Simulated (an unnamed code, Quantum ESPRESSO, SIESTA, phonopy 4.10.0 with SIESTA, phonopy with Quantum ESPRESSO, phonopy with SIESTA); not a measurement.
# SnTe (Fm-3m): what a setting does to phonons from forces, part 2 of 3

Aim: how the phonons of SnTe (Fm-3m) from displaced cells move with one setting, and at what cost.

Quantum ESPRESSO 7.5; DFT PBEsol, plane waves, GBRV ultrasoft pseudopotentials (first level; the others are named where they enter).

So far, highest optical zone-centre mode (no LO-TO term) (cm⁻¹): step 5 (from forces to phonons, Quantum ESPRESSO PBEsol (own cell)) 33.9; step 7 (force constants by phonopy, cutoff 600 Ry) 73.9.

The database entry behind the starting cell differs from later determinations by our own check (about 0.3 % short), so it need not match the best structure at ambient conditions.

## 8. Side by side: Quantum ESPRESSO PBEsol GBRV ultrasoft 40 (own cell) and SIESTA PBEsol DZP, grid 600 Ry

Both runs label their modes, so like is set beside like.

Worked out from the results:

| Property | Result |
| --- | --- |
| root-mean-square difference | 39.94 cm⁻¹ |
| largest difference | 39.94 cm⁻¹ |

Optical modes, paired by symmetry label. Frequencies side by side, by row:

```
q (reciprocal lattice)  mode  Quantum ESPRESSO PBEsol GBRV ultrasoft 40 (own cell) (cm⁻¹)  SIESTA PBEsol DZP, grid 600 Ry (cm⁻¹)
                 0 0 0     4                                                        33.92                                  73.86
                 0 0 0     5                                                        33.92                                  73.86
                 0 0 0     6                                                        33.92                                  73.86
```

The largest difference on the solved modes is 39.9 cm⁻¹, 118 % of the first level's highest frequency, on a mode that goes from 34 to 74 cm⁻¹.

## 9. Forces on displaced atoms, cutoff 80 Ry

forces.py

```python
import os
import numpy as np
from ase.io import read, write
from ase.units import Rydberg
from ase.calculators.siesta import Siesta
from ase.calculators.siesta.parameters import Species
from glob import glob

def calculator(label):
    return Siesta(label='siesta', directory=label, command='mpirun -n 4 siesta < PREFIX.fdf > PREFIX.out', xc='PBEsol', basis_set='DZP',
                  energy_shift=0.01 * Rydberg, mesh_cutoff=80 * Rydberg, spin='non-polarized', pseudo_path=os.path.abspath('pseudo'), symlink_pseudos=True,
                  species=[Species(symbol=e, basis_set='DZP', pseudopotential=e + '.psml') for e in ['Sn', 'Te']],
                  fdf_arguments={'kgrid.MonkhorstPack': ['8 0 0 0.0', '0 8 0 0.0', '0 0 8 0.0'], 'SCF.DM.Tolerance': 1e-6, 'MaxSCFIterations': 200, 'SCF.MustConverge': True,
                                 'ElectronicTemperature': '0.1 eV', 'SCF.Mixer.Weight': 0.2, 'SCF.Mixer.History': 8, 'Diag.ParallelOverK': True})

forces = []
for name in sorted(glob('POSCAR-*')):
    atoms = read(name, format='vasp')
    atoms.calc = calculator(name.replace('POSCAR', 'disp'))
    forces.append(atoms.get_forces())
    print(name, 'energy', round(atoms.get_potential_energy(), 6), 'eV  largest force', round(float(abs(forces[-1]).max()), 5), 'eV/A', flush=True)
np.save('forces.npy', np.array(forces))
```

POSCAR

```
Sn Te
 1.0000000000000000
    -3.1270958000000002    0.0000000000000000    3.1270958000000011
     0.0000000000000000    3.1270958000000002    3.1270958000000011
    -3.1270958000000002    3.1270958000000002    0.0000000000000000
 Sn  Te 
   1   1
Direct
  0.0000000000000000  0.0000000000000000 -0.0000000000000000
  0.4999999999999999  0.5000000000000000  0.5000000000000000
```

displace.py

```python
import phonopy
from phonopy.interface.calculator import read_crystal_structure, write_supercells_with_displacements

cell, info = read_crystal_structure('POSCAR', interface_mode='vasp')
ph = phonopy.Phonopy(cell, supercell_matrix=[1, 1, 1], primitive_matrix='P')
ph.generate_displacements(distance=0.02)
write_supercells_with_displacements('vasp', ph.supercell, ph.supercells_with_displacements)
ph.save('phonopy_disp.yaml')
print(len(ph.supercells_with_displacements), 'displaced supercells of', len(ph.supercell), 'atoms')
```

Run with:

```
$ python displace.py
$ python forces.py
```

The program printed:

```text
POSCAR-001 energy -4987.499402 eV  largest force 0.02437 eV/A
POSCAR-002 energy -4987.499599 eV  largest force 0.03417 eV/A
```

The largest force components lie between 0.024 and 0.034 eV/Å. Moving one of two atoms equals moving the other the opposite way, so to first order the two forces should match; they don't, which points to a grid ripple or an electronic state that jumps, and the modes from them can't be trusted. The forces don't sum to zero: up to 0.034 eV/Å is left over, a ripple of the grid that the frequencies inherit.

## 10. From forces to phonons, cutoff 80 Ry

phonons.py

```python
import numpy as np
import phonopy

ph = phonopy.load('phonopy_disp.yaml', produce_fc=False, is_nac=False)
f = np.load('forces.npy')
ph.forces = f - f.mean(axis=1, keepdims=True)
ph.produce_force_constants()
ph.symmetrize_force_constants()
ph.run_qpoints([[0, 0, 0]])
print('THz', np.round(ph.qpoints.frequencies[0], 3))
ph.set_irreps([0, 0, 0], degeneracy_tolerance=0.05)
ph.show_irreps()
```

Run with:

```
$ python phonons.py
```

The program printed:

```text
THz [0.   0.   0.   2.23 2.23 2.23]

-------------------------------
  Irreducible representations
-------------------------------
q-point: [0. 0. 0.]
Point group: m-3m
Point group at q-point: m-3m

Original rotation matrices:

     1         2         3         4         5         6
 --------  --------  --------  --------  --------  --------
  1  0  0  -1  0  0   1  1  1  -1 -1 -1   0  1  0   0 -1  0
  0  1  0   0 -1  0   0  0 -1   0  0  1   1  0  0  -1  0  0
  0  0  1   0  0 -1  -1  0  0   1  0  0  -1 -1 -1   1  1  1

     7         8         9        10        11        12
 --------  --------  --------  --------  --------  --------
[...]
13        14        15        16        17        18
 --------  --------  --------  --------  --------  --------
[...]
37        38        39        40        41        42
[...]
43        44        45        46        47        48
[...]
Transformation matrix:

-0.500  0.000 -0.500
 0.000  0.500  0.500
 0.500  0.500  0.000

Rotation matrices after transformation matrix:

[...]
C4        S4       C4^2       sgh       C2        sgd
[...]
C4^2       sgh       C2        sgd       C3        S6
[...]
C2        sgd       C3        S6        C4        S4
[...]
C3        S6        C2        sgd       C3        S6
[...]
C4        S4        C3        S6        C4        S4
[...]
C3        S6        C2        sgd       C3        S6
 --------  --------  --------  --------  --------  --------
[...]
C2        sgd       C3        S6        C4        S4
 --------  --------  --------  --------  --------  --------
[...]
0  0 -1   0  0  1   0  0 -1   0  0  1   0  0 -1   0  0  1
  0 -1  0   0  1  0  -1  0  0   1  0  0   0  1  0   0 -1  0

Character table:

  1 (  -0.000): T1u
    ( 3,   0.0) ( 3, 180.0) ( 1,   0.0) ( 1, 180.0) ( 1, 180.0) ( 1,   0.0)
    ( 1,   0.0) ( 1, 180.0) ( 1, 180.0) ( 1,   0.0) ( 1, 180.0) ( 1,   0.0)
    ( 1, 180.0) ( 1,   0.0) ( 1, 180.0) ( 1,   0.0) ( 0,   0.0) ( 0,   0.0)
[...]
4 (   2.230): T1u
[...]
( 0,   0.0) ( 0,   0.0) ( 1, 180.0) ( 1,   0.0) ( 0,   0.0) ( 0,   0.0)
    ( 1, 180.0) ( 1,   0.0) ( 0,   0.0) ( 0,   0.0) ( 1,   0.0) ( 1, 180.0)
```

The highest optical mode goes from 34 cm⁻¹ in the first run to 74 cm⁻¹ in the same cell.

## 11. The two compared: Quantum ESPRESSO PBEsol GBRV ultrasoft 40 (own cell) and SIESTA PBEsol DZP, grid 80 Ry

Worked out from the results:

- root-mean-square difference: 40.48 cm⁻¹
- largest difference: 40.48 cm⁻¹

Optical modes, paired by symmetry label. Frequencies side by side, by row:

```
q (reciprocal lattice)  mode  Quantum ESPRESSO PBEsol GBRV ultrasoft 40 (own cell) (cm⁻¹)  SIESTA PBEsol DZP, grid 80 Ry (cm⁻¹)
                 0 0 0     4                                                        33.92                                  74.4
                 0 0 0     5                                                        33.92                                  74.4
                 0 0 0     6                                                        33.92                                  74.4
```

The largest difference on the solved modes is 40.5 cm⁻¹, 119 % of the first level's highest frequency, on a mode that goes from 34 to 74 cm⁻¹.

## 12. Displaced cells, cutoff 150 Ry

Edit forces.py of step 9 so:

```diff
@@ -10,3 +10,3 @@
     return Siesta(label='siesta', directory=label, command='mpirun -n 4 siesta < PREFIX.fdf > PREFIX.out', xc='PBEsol', basis_set='DZP',
-                  energy_shift=0.01 * Rydberg, mesh_cutoff=80 * Rydberg, spin='non-polarized', pseudo_path=os.path.abspath('pseudo'), symlink_pseudos=True,
+                  energy_shift=0.01 * Rydberg, mesh_cutoff=150 * Rydberg, spin='non-polarized', pseudo_path=os.path.abspath('pseudo'), symlink_pseudos=True,
                   species=[Species(symbol=e, basis_set='DZP', pseudopotential=e + '.psml') for e in ['Sn', 'Te']],
```

POSCAR is that of step 9.

displace.py is that of step 9.

Run with:

```
$ python displace.py
$ python forces.py
```

The program printed:

```text
POSCAR-001 energy -4986.849348 eV  largest force 0.02071 eV/A
POSCAR-002 energy -4986.849461 eV  largest force 0.01764 eV/A
```

The largest force components lie between 0.018 and 0.021 eV/Å. The forces don't sum to zero: up to 0.0029 eV/Å is left over, a ripple of the grid that the frequencies inherit.

## 13. Force constants by phonopy, cutoff 150 Ry

phonons.py is that of step 10.

Run with:

```
$ python phonons.py
```

The program printed:

```text
THz [0.    0.    0.    2.266 2.266 2.266]

-------------------------------
  Irreducible representations
-------------------------------
q-point: [0. 0. 0.]
Point group: m-3m
Point group at q-point: m-3m

Original rotation matrices:

     1         2         3         4         5         6
 --------  --------  --------  --------  --------  --------
  1  0  0  -1  0  0   1  1  1  -1 -1 -1   0  1  0   0 -1  0
  0  1  0   0 -1  0   0  0 -1   0  0  1   1  0  0  -1  0  0
  0  0  1   0  0 -1  -1  0  0   1  0  0  -1 -1 -1   1  1  1

     7         8         9        10        11        12
 --------  --------  --------  --------  --------  --------
[...]
13        14        15        16        17        18
 --------  --------  --------  --------  --------  --------
[...]
37        38        39        40        41        42
[...]
43        44        45        46        47        48
[...]
Transformation matrix:

-0.500  0.000 -0.500
 0.000  0.500  0.500
 0.500  0.500  0.000

Rotation matrices after transformation matrix:

[...]
C4        S4       C4^2       sgh       C2        sgd
[...]
C4^2       sgh       C2        sgd       C3        S6
[...]
C2        sgd       C3        S6        C4        S4
[...]
C3        S6        C2        sgd       C3        S6
[...]
C4        S4        C3        S6        C4        S4
[...]
C3        S6        C2        sgd       C3        S6
 --------  --------  --------  --------  --------  --------
[...]
C2        sgd       C3        S6        C4        S4
 --------  --------  --------  --------  --------  --------
[...]
0  0 -1   0  0  1   0  0 -1   0  0  1   0  0 -1   0  0  1
  0 -1  0   0  1  0  -1  0  0   1  0  0   0  1  0   0 -1  0

Character table:

  1 (   0.000): T1u
    ( 3,   0.0) ( 3, 180.0) ( 1,   0.0) ( 1, 180.0) ( 1, 180.0) ( 1,   0.0)
    ( 1,   0.0) ( 1, 180.0) ( 1, 180.0) ( 1,   0.0) ( 1, 180.0) ( 1,   0.0)
    ( 1, 180.0) ( 1,   0.0) ( 1, 180.0) ( 1,   0.0) ( 0,   0.0) ( 0,   0.0)
[...]
4 (   2.266): T1u
[...]
( 0,   0.0) ( 0,   0.0) ( 1, 180.0) ( 1,   0.0) ( 0,   0.0) ( 0,   0.0)
    ( 1, 180.0) ( 1,   0.0) ( 0,   0.0) ( 0,   0.0) ( 1,   0.0) ( 1, 180.0)
```

The highest optical mode goes from 34 cm⁻¹ in the first run to 76 cm⁻¹ in the same cell.

## 14. The two compared: Quantum ESPRESSO PBEsol GBRV ultrasoft 40 (own cell) and SIESTA PBEsol DZP, grid 150 Ry

Numbers from this step:

| Quantity | Value |
| --- | --- |
| root-mean-square difference | 41.66 cm⁻¹ |
| largest difference | 41.66 cm⁻¹ |

Optical modes, paired by symmetry label. Frequencies side by side, by row:

```
q (reciprocal lattice)  mode  Quantum ESPRESSO PBEsol GBRV ultrasoft 40 (own cell) (cm⁻¹)  SIESTA PBEsol DZP, grid 150 Ry (cm⁻¹)
                 0 0 0     4                                                        33.92                                  75.58
                 0 0 0     5                                                        33.92                                  75.58
                 0 0 0     6                                                        33.92                                  75.58
```

The largest difference on the solved modes is 41.7 cm⁻¹, 123 % of the first level's highest frequency, on a mode that goes from 34 to 76 cm⁻¹.

## 15. Forces on displaced atoms, cutoff 250 Ry

Edit forces.py of step 12 so:

```diff
@@ -10,3 +10,3 @@
     return Siesta(label='siesta', directory=label, command='mpirun -n 4 siesta < PREFIX.fdf > PREFIX.out', xc='PBEsol', basis_set='DZP',
-                  energy_shift=0.01 * Rydberg, mesh_cutoff=150 * Rydberg, spin='non-polarized', pseudo_path=os.path.abspath('pseudo'), symlink_pseudos=True,
+                  energy_shift=0.01 * Rydberg, mesh_cutoff=250 * Rydberg, spin='non-polarized', pseudo_path=os.path.abspath('pseudo'), symlink_pseudos=True,
                   species=[Species(symbol=e, basis_set='DZP', pseudopotential=e + '.psml') for e in ['Sn', 'Te']],
```

POSCAR is that of step 12.

displace.py is that of step 12.

Run with:

```
$ python displace.py
$ python forces.py
```

The program printed:

```text
POSCAR-001 energy -4986.786978 eV  largest force 0.01745 eV/A
POSCAR-002 energy -4986.78695 eV  largest force 0.01913 eV/A
```

The largest force components lie between 0.017 and 0.019 eV/Å. The forces don't sum to zero: up to 0.0022 eV/Å is left over, a ripple of the grid that the frequencies inherit.

## 16. From forces to phonons, cutoff 250 Ry

phonons.py is that of step 13.

Run with:

```
$ python phonons.py
```

The program printed:

```text
THz [0.    0.    0.    2.209 2.209 2.209]

-------------------------------
  Irreducible representations
-------------------------------
q-point: [0. 0. 0.]
Point group: m-3m
Point group at q-point: m-3m

Original rotation matrices:

     1         2         3         4         5         6
 --------  --------  --------  --------  --------  --------
  1  0  0  -1  0  0   1  1  1  -1 -1 -1   0  1  0   0 -1  0
  0  1  0   0 -1  0   0  0 -1   0  0  1   1  0  0  -1  0  0
  0  0  1   0  0 -1  -1  0  0   1  0  0  -1 -1 -1   1  1  1

     7         8         9        10        11        12
 --------  --------  --------  --------  --------  --------
[...]
13        14        15        16        17        18
 --------  --------  --------  --------  --------  --------
[...]
37        38        39        40        41        42
[...]
43        44        45        46        47        48
[...]
Transformation matrix:

-0.500  0.000 -0.500
 0.000  0.500  0.500
 0.500  0.500  0.000

Rotation matrices after transformation matrix:

[...]
C4        S4       C4^2       sgh       C2        sgd
[...]
C4^2       sgh       C2        sgd       C3        S6
[...]
C2        sgd       C3        S6        C4        S4
[...]
C3        S6        C2        sgd       C3        S6
[...]
C4        S4        C3        S6        C4        S4
[...]
C3        S6        C2        sgd       C3        S6
 --------  --------  --------  --------  --------  --------
[...]
C2        sgd       C3        S6        C4        S4
 --------  --------  --------  --------  --------  --------
[...]
0  0 -1   0  0  1   0  0 -1   0  0  1   0  0 -1   0  0  1
  0 -1  0   0  1  0  -1  0  0   1  0  0   0  1  0   0 -1  0

Character table:

  1 (   0.000): T1u
    ( 3,   0.0) ( 3, 180.0) ( 1,   0.0) ( 1, 180.0) ( 1, 180.0) ( 1,   0.0)
    ( 1,   0.0) ( 1, 180.0) ( 1, 180.0) ( 1,   0.0) ( 1, 180.0) ( 1,   0.0)
    ( 1, 180.0) ( 1,   0.0) ( 1, 180.0) ( 1,   0.0) ( 0,   0.0) ( 0,   0.0)
[...]
4 (   2.209): T1u
[...]
( 0,   0.0) ( 0,   0.0) ( 1, 180.0) ( 1,   0.0) ( 0,   0.0) ( 0,   0.0)
    ( 1, 180.0) ( 1,   0.0) ( 0,   0.0) ( 0,   0.0) ( 1,   0.0) ( 1, 180.0)
```

The highest optical mode goes from 34 cm⁻¹ in the first run to 74 cm⁻¹ in the same cell.

## 17. Side by side: Quantum ESPRESSO PBEsol GBRV ultrasoft 40 (own cell) and SIESTA PBEsol DZP, grid 250 Ry

Worked out from the results:

* root-mean-square difference: 39.75 cm⁻¹
* largest difference: 39.75 cm⁻¹

Optical modes, paired by symmetry label. Frequencies side by side, by row:

```
q (reciprocal lattice)  mode  Quantum ESPRESSO PBEsol GBRV ultrasoft 40 (own cell) (cm⁻¹)  SIESTA PBEsol DZP, grid 250 Ry (cm⁻¹)
                 0 0 0     4                                                        33.92                                  73.67
                 0 0 0     5                                                        33.92                                  73.67
                 0 0 0     6                                                        33.92                                  73.67
```

The largest difference on the solved modes is 39.8 cm⁻¹, 117 % of the first level's highest frequency, on a mode that goes from 34 to 74 cm⁻¹.

## 18. Forces on displaced atoms, cutoff 400 Ry

Edit forces.py of step 15 so:

```diff
@@ -10,3 +10,3 @@
     return Siesta(label='siesta', directory=label, command='mpirun -n 4 siesta < PREFIX.fdf > PREFIX.out', xc='PBEsol', basis_set='DZP',
-                  energy_shift=0.01 * Rydberg, mesh_cutoff=250 * Rydberg, spin='non-polarized', pseudo_path=os.path.abspath('pseudo'), symlink_pseudos=True,
+                  energy_shift=0.01 * Rydberg, mesh_cutoff=400 * Rydberg, spin='non-polarized', pseudo_path=os.path.abspath('pseudo'), symlink_pseudos=True,
                   species=[Species(symbol=e, basis_set='DZP', pseudopotential=e + '.psml') for e in ['Sn', 'Te']],
```

POSCAR is that of step 15.

displace.py is that of step 15.

Run with:

```
$ python displace.py
$ python forces.py
```

The program printed:

```text
POSCAR-001 energy -4986.756765 eV  largest force 0.01771 eV/A
POSCAR-002 energy -4986.756762 eV  largest force 0.01787 eV/A
```

The largest force component is 0.018 eV/Å.

[end of part 2 of 3]

[Host names and launcher messages were left out of these logs when they were recorded.]

[Logs are printed without paths, hosts, clocks, repeated set-up lines and the standing remarks that a program may print on its own settings, such as how far it seeks lower states.]

[Hosts, paths, dates, database ids (printed as entryN), source tags and the programs' standing remarks are cut or masked in the printed files.]
